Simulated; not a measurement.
# SnO2 (P4_2/mnm):Zr_Sn, thermodynamic levels from a 72-atom cell

Charge states of Zr_Sn in SnO2 (P4_2/mnm), set against the band edges. Model: a cell of 72 host atoms with 1 Sn taken out and 1 Zr put in.

Main program and level: unnamed code; place-levels on r2SCAN runs: charge-transition levels and formation energies with image-charge correction and potential alignment at the atomic sites; PAW set soft_1.

**Measured values to reproduce.**

“Effect of Cu F Co-doping on the Properties of AgSnO2 Contact” (2019, pmc:6679235) quotes from earlier work for SnO2, rutile (undoped SnO2, literature value): band gap (band gap of intrinsic SnO2, quoted experimental value) 3.6 eV [Literature value cited in passing in the theory part; measurement method, temperature and …].

## Step 1: Set-up

The cell holds 72 atoms: 23 Sn, 48 O and 1 Zr. Cell: a = 9.516 Å, b = 9.516 Å, c = 9.602 Å, α = 90.0°, β = 90.0°, γ = 90.0°. It derives from SnO2 (space group P4_2/mnm). Nearest the centre at fractional (0.500, 0.500, 0.667): Zr68 at 0.00 Å, O71 at 2.06 Å, O18 at 2.06 Å, O28 at 2.07 Å, O45 at 2.07 Å, O34 at 2.07 Å, O51 at 2.07 Å, Sn62 at 3.20 Å.

As a file:

```xyz
72
Lattice="9.5155 0.0000 0.0000 0.0000 9.5155 0.0000 0.0000 0.0000 9.6020" Properties=species:S:1:pos:R:3 pbc="T T T"
Sn    2.3789    2.3789    1.6003
Sn    0.0000    0.0000    0.0000
O     0.9233    3.8345    1.6003
O     3.8345    0.9233    1.6003
O     1.4556    1.4556    0.0000
O     3.3022    3.3022    0.0000
Sn    2.3789    2.3789    4.8010
Sn    0.0000    0.0000    3.2007
O     0.9233    3.8345    4.8010
O     3.8345    0.9233    4.8010
O     1.4556    1.4556    3.2007
O     3.3022    3.3022    3.2007
Sn    2.3789    2.3789    8.0017
Sn    0.0000    0.0000    6.4014
O     0.9233    3.8345    8.0017
O     3.8345    0.9233    8.0017
O     1.4556    1.4556    6.4014
O     3.3022    3.3022    6.4014
Sn    2.3789    7.1366    1.6003
Sn    0.0000    4.7578    0.0000
O     0.9233    8.5922    1.6003
O     3.8345    5.6810    1.6003
O     1.4556    6.2134    0.0000
O     3.3022    8.0599    0.0000
Sn    2.3789    7.1366    4.8010
Sn    0.0000    4.7578    3.2007
O     0.9233    8.5922    4.8010
O     3.8345    5.6810    4.8010
O     1.4556    6.2134    3.2007
O     3.3022    8.0599    3.2007
Sn    2.3789    7.1366    8.0017
Sn    0.0000    4.7578    6.4014
O     0.9233    8.5922    8.0017
O     3.8345    5.6810    8.0017
O     1.4556    6.2134    6.4014
O     3.3022    8.0599    6.4014
Sn    7.1366    2.3789    1.6003
Sn    4.7578    0.0000    0.0000
O     5.6810    3.8345    1.6003
O     8.5922    0.9233    1.6003
O     6.2134    1.4556    0.0000
O     8.0599    3.3022    0.0000
Sn    7.1366    2.3789    4.8010
Sn    4.7578    0.0000    3.2007
O     5.6810    3.8345    4.8010
O     8.5922    0.9233    4.8010
O     6.2134    1.4556    3.2007
O     8.0599    3.3022    3.2007
Sn    7.1366    2.3789    8.0017
Sn    4.7578    0.0000    6.4014
O     5.6810    3.8345    8.0017
O     8.5922    0.9233    8.0017
O     6.2134    1.4556    6.4014
O     8.0599    3.3022    6.4014
Sn    7.1366    7.1366    1.6003
Sn    4.7578    4.7578    0.0000
O     5.6810    8.5922    1.6003
O     8.5922    5.6810    1.6003
O     6.2134    6.2134    0.0000
O     8.0599    8.0599    0.0000
Sn    7.1366    7.1366    4.8010
Sn    4.7578    4.7578    3.2007
O     5.6810    8.5922    4.8010
O     8.5922    5.6810    4.8010
O     6.2134    6.2134    3.2007
O     8.0599    8.0599    3.2007
Sn    7.1366    7.1366    8.0017
Zr    4.7578    4.7578    6.4014
O     5.6810    8.5922    8.0017
O     8.5922    5.6810    8.0017
O     6.2134    6.2134    6.4014
O     8.0599    8.0599    6.4014
```

Screening for the image-charge correction: ε∞ = (4.60, 4.60, 4.91), ε0 = (13.48, 13.48, 10.42), from a response run on this crystal (DFPT, PBEsol) at that run's own cell.

The cell's shortest repeat is 9.5 Å.

## Step 2: The runs of each charge state

Levels follow from differences of total energies between charge states, each relaxed by itself.

Each atom starts 0.05 Å or so off its site in a random direction: a symmetric start keeps its symmetry, and would miss off-centre moves and Jahn–Teller distortions. Forces are taken at one point at (¼, ¼, ¼). The cell holds 1 electron more than the neutral one, with a uniform background that keeps it neutral on the whole. The electron count is odd, so at least one spin is unpaired; this run locks the moment at 1 μB.

The sampling was tested on the host first: at the k-points planned (1x1x1 shifted 0.25 0.25 0.25) its energy lies 0.000 eV an atom from the dense-mesh value, under the bound of 0.02 eV set for this test; that bounds the host's error, not the defect's.

One of the inputs; charge, spin and start change from state to state.

Contents of qm1_M1.relax/input.yaml:

```yaml
crystal:
  lattice:
    - [4.75775154, 0.0, 0.0]
    - [0.0, 4.75775154, 0.0]
    - [0.0, 0.0, 3.20068146]
  atoms:
    - { symbol: Sn, position: [0.5, 0.5, 0.5] }
    - { symbol: Sn, position: [0.0, 0.0, 0.0] }
    - { symbol: O, position: [0.19405723, 0.80594277, 0.5] }
    - { symbol: O, position: [0.80594277, 0.19405723, 0.5] }
    - { symbol: O, position: [0.30594277, 0.30594277, 0.0] }
    - { symbol: O, position: [0.69405723, 0.69405723, 0.0] }
  supercell: [2, 2, 3]
  defects: [{ substitution: { at: 67, symbol: Zr } }]
total_charge: -1
basis:
  ecutwfc: 500
  xc_grid: 2
hamiltonian:
  xc: r2scan
  pseudopotentials: { kind: paw, paw: { folder: soft_1 } }
kpoints:
  mp_grid: { grid: [1, 1, 1], shift: [0.25, 0.25, 0.25] }
magnetization:
  spin_polarized: true
  initial_magnetization: 1
  spin_locking: { lock_magnetization: hard }
scf:
  occupations: { method: fixed }
  max_iter: 60
output:
  forces: true
  charged_corrections: { epsilon: [4.6, 4.6, 4.91], static_epsilon: [13.48, 13.48, 10.42] }
relax:
  f_tol: 0.02
  max_steps: 80
  random_displacement: { amplitude: 0.05, seed: 8767 }
checkpoint:
  write: "../qm1_M1.relax.run"
  compress: false
  write_wavefunctions: true
  write_every: 100000
```

The run is started by

```console
$ dft run input.yaml --threads 4 --pin off --max-ram 15073MiB --backend cpu --events-out ev --progress --plain --runs-dir out
```

The relaxed structure is kept and the sampling changed to a 2×2×2 shifted mesh.

The run of this state that the levels use, under r2SCAN:

Contents of qm1_M1.point/input.yaml:

```yaml
crystal:
  checkpoint: "../qm1_M1.relax.run"
  host: checkpoint
total_charge: -1
basis:
  ecutwfc: 500
  xc_grid: 2
hamiltonian:
  xc: r2scan
  pseudopotentials: { kind: paw, paw: { folder: soft_1 } }
kpoints:
  mp_grid: { grid: [2, 2, 2], shift: [0.5, 0.5, 0.5] }
magnetization:
  spin_polarized: true
  initial_magnetization: 1
  spin_locking: { lock_magnetization: hard }
scf:
  occupations: { method: fermi_dirac, width: 0.01 }
  max_iter: 60
output:
  forces: true
  eigenvalues: true
  charged_corrections:
    epsilon: [4.6, 4.6, 4.91]
    static_epsilon: [13.48, 13.48, 10.42]
    defect_position: [0.5, 0.5, 0.666667]
  eigenstates: { localisation: true }
  populations: true
  efg: {}
  band_densities: [{ bands: [v1, v1] }, { bands: [c1, c1] }]
  write_density: true
  write_potential: true
  volumetric_format: npy
  elf: true
checkpoint:
  read: "../qm1_M1.relax.run"
  write: "../qm1_M1.point.run"
  compress: false
  write_wavefunctions: false
  write_every: 100000
```

Relaxations under r2SCAN at one point at (¼, ¼, ¼); times on 4 threads of Arm Neoverse V1, shared host:

```tsv
charge	moment (μB)	occupations	outcome	steps	largest displacement against the far atoms (Å)	time
−1	1	fixed	converged	5	0.03	7.2 min
0	0	fixed	converged	5	0.03	2.9 min
+1	1	fixed	converged	4	0.03	5.8 min
```

Single points under r2SCAN at a 2×2×2 shifted mesh; times on 4 threads of Arm Neoverse V1, shared host:

```tsv
charge	moment (μB)	occupations	outcome	time
−1	1	fermi-dirac	converged	7.9 min
0	0	fermi-dirac	converged	3 min
+1	1	fermi-dirac	converged	7.3 min
```

Distances (Å) from Zr68 to the nearest atoms after relaxation with r2SCAN:

```tsv
charge	moment (μB)	1.	2.	3.	4.	5.	6.
−1	1	O 2.08	O 2.08	O 2.09	O 2.09	O 2.09	O 2.09
0	0	O 2.09	O 2.09	O 2.09	O 2.09	O 2.09	O 2.09
+1	1	O 2.09	O 2.09	O 2.10	O 2.10	O 2.10	O 2.10
```

## Step 3: Placing the levels, r2SCAN

A charged cell interacts with its images and the background, and its potential has another zero than the host's. place-levels removes the first by a point-charge model, screened by the static dielectric constant since the ions have relaxed around the charge, and the second by comparing potentials at atoms far from the defect.

The host is a run of the defect-free crystal in the same cutoffs, grids and k-points, so that basis and sampling errors cancel in part in the differences. The host is run in a cell of 6 atoms on a matching mesh. Its band edges are searched through the zone by a band path, so the gap is smaller than, or equal to, that on the mesh. Chemical potentials are energies per atom of Sn (alpha-Sn (diamond)) and Zr (hcp), run with the same functional and cutoff.

Contents of levels.point.yaml:

```yaml
host:
  run: host.point.run
states: [qm1_M1.point.run, q0.point.run, qp1_M1.point.run]
geometry_from:
  qm1_M1.point.run: qm1_M1.relax.run
  q0.point.run: q0.relax.run
  qp1_M1.point.run: qp1_M1.relax.run
  host.point.run: host.relax.run
chemical_potentials:
  Sn:
    energy: -6038.703821
    dataset: <sha256 of the dataset>
  Zr:
    energy: -4195.051571
    dataset: "<sha256 of the dataset>"
epsilon: [4.6, 4.6, 4.91]
static_epsilon: [13.48, 13.48, 10.42]
vertical:
  - { from: qm1_M1.point.run, to: qm1_M1.point_neutral.run }
  - { from: qp1_M1.point.run, to: qp1_M1.point_neutral.run }
```

The run is started by

```console
$ dft place-levels levels.point.yaml -- --threads 4 --pin off --max-ram 15073MiB
```

Numbers of over 12 decimals in the logs are rounded to 6 here.

Output:

```text
[... repeated set-up lines and file paths are left out, and long positions are rounded to six places ...]
(+1/0) 0.005 eV beneath the valence edge (-0.241 eV without the band-filling correction), in the valence band
(0/-1) 1.811 eV above the valence edge (+3.041 eV without the band-filling correction), in the conduction band
formation energy of charge +1: -5.185 eV with the Fermi level at the valence edge
formation energy of charge 0: -5.190 eV with the Fermi level at the valence edge
formation energy of charge -1: -3.379 eV with the Fermi level at the valence edge
vertical -1 to 0: no energy, since no alignment is typed
  the change from vertical[0].from (qm1_M1.point.run) to vertical[0].to (qm1_M1.point_neutral.run): by its potential at epsilon [4.6, 4.6, 4.91] it stands at 1.000 0.000 0.167, with an rms radius of about 6.5 Å (3.7 3.7 3.9 Å across the planes of the cell's [...]
vertical +1 to 0: no energy, since no alignment is typed
  the change from vertical[1].from (qp1_M1.point.run) to vertical[1].to (qp1_M1.point_neutral.run): by its potential at epsilon [4.6, 4.6, 4.91] it is spread over the cell along a vector, with an rms radius of about 7.9 Å (4.6 4.6 4.4 Å across the planes of [...]
  edges by r2scan, gap 1.795 eV; the host is sampled to repeats of 26.91 Å
  the defect's cells are sampled to repeats of 26.91 Å, like sampling
  charge +1: -170401.0475 eV with its correction of +0.104 eV, at epsilon [13.48, 13.48, 10.42], aligned at sites: -0.0674 eV, mean over 37 atomic sites at or beyond 4.76 Å from the defect at [0.5000, 0.5000, 0.6667], with -0.002865 for the charge's moments [...]
  charge 0: +0.000 eV for its dipole among its images, +0.000 omitted
  charge -1: -170380.3800 eV with its correction of +0.047 eV, at epsilon [13.48, 13.48, 10.42], aligned at sites: +0.1251 eV, mean over 37 atomic sites at or beyond 4.76 Å from the defect at [0.5000, 0.5000, 0.6667], with -0.001105 for the charge's moments [...]
  of states[2] (qp1_M1.point.run): it parts from the run at its places by a charge that spreads by about 4.6 Å along one vector (1.6 Å or more is wide), by its potential at epsilon [4.6, 4.6, 4.91], taken for that of held ions (one typed too small widens it), [...]
  of states[0] (qm1_M1.point.run): it parts from the run at its places by a charge that spreads by about 3.9 Å along one vector (1.7 Å or more is wide), by its potential at epsilon [4.6, 4.6, 4.91], taken for that of held ions (one typed too small widens it), [...]
  of vertical[0].from (qm1_M1.point.run): stability_check_not_made; [...]
  of vertical[1].from (qp1_M1.point.run): stability_check_not_made; [...]
```

It took 0.45 s on 4 threads of Arm Neoverse V1, shared host.

Levels between the charges placed, in eV above the valence top:

```tsv
	gap (eV)	(+1/0)	(0/−1)
r2SCAN	1.80	0.00	1.81
```

Corrections by state:

```tsv
charge	moment (μB)	image terms and alignment (eV)	band filling (eV)	ε used	over the lowest of its charge, as the program ranks them, band filling apart (eV)
+1	1.0	0.104	-0.236	principal values (10.42, 13.48, 13.48)	0.000
0	0.0	0.000	-	-	0.000
−1	1.0	0.047	-1.230	principal values (10.42, 13.48, 13.48)	0.000
```

The charged structures listed were also run neutral, and place-levels reads from each pair, by the potential or the spins, how wide the charge is by which they differ; that can be the carrier of either run.

```tsv
charge	rms radius (Å)	spread where it is widest against the cell (Å)	wide from (Å)	reading
+1	7.9	4.60	1.65	wide
−1	6.5	3.94	1.66	wide
```

The neutral runs of these pairs need not share the spin of the lowest neutral state, and very wide values only mean spread over the cell.

From the program's caveats on the states, each cut to its opening words:

- charge +1 (1 μB): it parts from the run at its places by a charge that spreads by about 4.6 Å along one vector (1.6 Å or more is wide), by its potential at epsilon [4.6, 4.6, [...]
- charge +1 (1 μB): a band-filling correction moves a carrier to the host's band edge, which changes its energy by -0.236 eV
- charge +1 (1 μB), −1 (1 μB): flagged: stability check not made
- charge −1 (1 μB): it parts from the run at its places by a charge that spreads by about 3.9 Å along one vector (1.7 Å or more is wide), by its potential at epsilon [4.6, 4.6, [...]
- charge −1 (1 μB): a band-filling correction moves a carrier to the host's band edge, which changes its energy by -1.230 eV

The host's formation energy from the elements is -1.867 eV per atom; it sets how far the chemical potentials can move.

Formation energies (eV), O-rich (Δμ(O) = 0.00 eV, Δμ(Sn) = -5.60 eV, Δμ(Zr) = 0.00 eV):

```tsv
charge	Fermi level at the valence top	at the conduction bottom
+1	-10.79	-8.99
0	-10.79	-10.79
−1	-8.98	-10.78
```

Formation energies (eV), Sn-rich (Δμ(Sn) = 0.00 eV, Δμ(O) = -2.80 eV, Δμ(Zr) = 0.00 eV):

```tsv
charge	Fermi level at the valence top	at the conduction bottom
+1	-5.18	-3.39
0	-5.19	-5.19
−1	-3.38	-5.17
```

## Step 4: Effect of the sampling

The relaxations' own energies give the levels at their sampling, for comparison.

Contents of levels.relax_mesh.yaml:

```yaml
host:
  run: host.relax.run
states: [qm1_M1.relax.run, q0.relax.run, qp1_M1.relax.run]
chemical_potentials:
  Sn:
    energy: -6038.703821
    dataset: <sha256 of the dataset>
  Zr:
    energy: -4195.051571
    dataset: "<sha256 of the dataset>"
```

The run is started by

```console
$ dft place-levels levels.relax_mesh.yaml -- --threads 4 --pin off --max-ram 15073MiB
```

Output:

```text
[...]
formation energy of charge +1: -5.187 eV with the Fermi level at the valence edge
formation energy of charge 0: -5.192 eV with the Fermi level at the valence edge
formation energy of charge -1: -3.381 eV with the Fermi level at the valence edge
  edges by r2scan, gap 1.795 eV; the host is sampled to repeats of 13.46 Å
[... the lines on each state left out ...]
```

The job ended after 0.14 s (4 threads).

Levels between neighbouring charges, in eV above the valence top:

```tsv
	gap (eV)	(+1/0)	(0/−1)
one point at (¼, ¼, ¼)	1.80	-0.01	1.81
a 2×2×2 shifted mesh	1.80	0.00	1.81
```

Going from one point at (¼, ¼, ¼) to a 2×2×2 shifted mesh moves formation energies against the elements by up to 0.00 eV; band-filling terms, which differ between samplings, are in these energies.

## Step 5: Summary of results

* gap of the host: 1.80 eV (r2SCAN)
* level (plus 1/0): 0.00 eV below the valence top (-0.24 eV above the valence top without the band-filling term)
* level (0/minus 1): 1.81 eV above the valence top, past the conduction bottom (3.04 eV above the valence top without the band-filling term)
* lowest of the charges placed, just above the valence top (0.02 eV): 0
* lowest of the charges placed, just below the conduction bottom (0.02 eV): 0
* lowest formation energy at mid-gap of the charges run, O-rich: -10.79 eV
* lowest formation energy at mid-gap of the charges run, Sn-rich: -5.19 eV

Of the charges placed (−1, 0 and +1), 0 is the lowest from 0.02 eV above the valence top to 0.02 eV below the conduction bottom, a gap of 1.80 eV. States placed: +1 at 1 μB; 0 at 0 μB; −1 at 1 μB. Other spin states or structures, where not listed, weren't placed. The program finds carriers beyond a band edge of the host and adds a band-filling term at charge −1 (-1.23 eV) and +1 (-0.24 eV); steps to such a charge show no bound level, and a defect level inside a band would be read the same way. Zr is taken at its element; compounds, which aren't counted here, bound the chemical potentials and would shift these formation energies. The lowest formation energy (O-rich and Sn-rich) is negative across the gap, so the defect would form by itself: these chemical potentials lie beyond what competing compounds allow, or the host is unstable against it. Going from one point at (¼, ¼, ¼) to a 2×2×2 shifted mesh moves formation energies against the elements by up to 0.00 eV; band-filling terms, which differ between samplings, are in these energies. Limits: r2SCAN makes the gap too small and tends to spread out bound carriers; where a gas molecule sets a chemical potential or the host's formation energy, its binding is uncorrected; spin–orbit coupling, which can matter with heavy atoms, is left out.

Calculation against experiment:

| quantity | measured | r2SCAN |
| --- | --- | --- |
| band gap (least gap of the host) (eV) | 3.6 | 1.80 (-1.80 eV) |

Measured values from pmc:6679235 (2019).

How well it matches: The band gap is off by -1.80 eV. Local and semilocal functionals usually give gaps below the measured ones. Spin-orbit coupling, left out here, can change the gap with such heavy elements. Zero-point and thermal motion shift the measured gap.

[Logs are printed without paths, hosts, clocks, repeated set-up lines and the standing remarks that a program may print on its own settings, such as how far it seeks lower states.]

[Hosts, paths, dates, database ids (printed as entryN), source tags and the programs' standing remarks are cut or masked in the printed files.]

[Where a table of states has a column of steps, it counts the stored structures, which are thinned; the runs took as many ionic steps or more.]

[A defect's name tells the site on which it was built; relaxed atoms can leave that site.]

[For some hosts the program warned that the k-mesh of the response run may be too coarse for force constants and the static dielectric constant; such warnings are not shown here.]
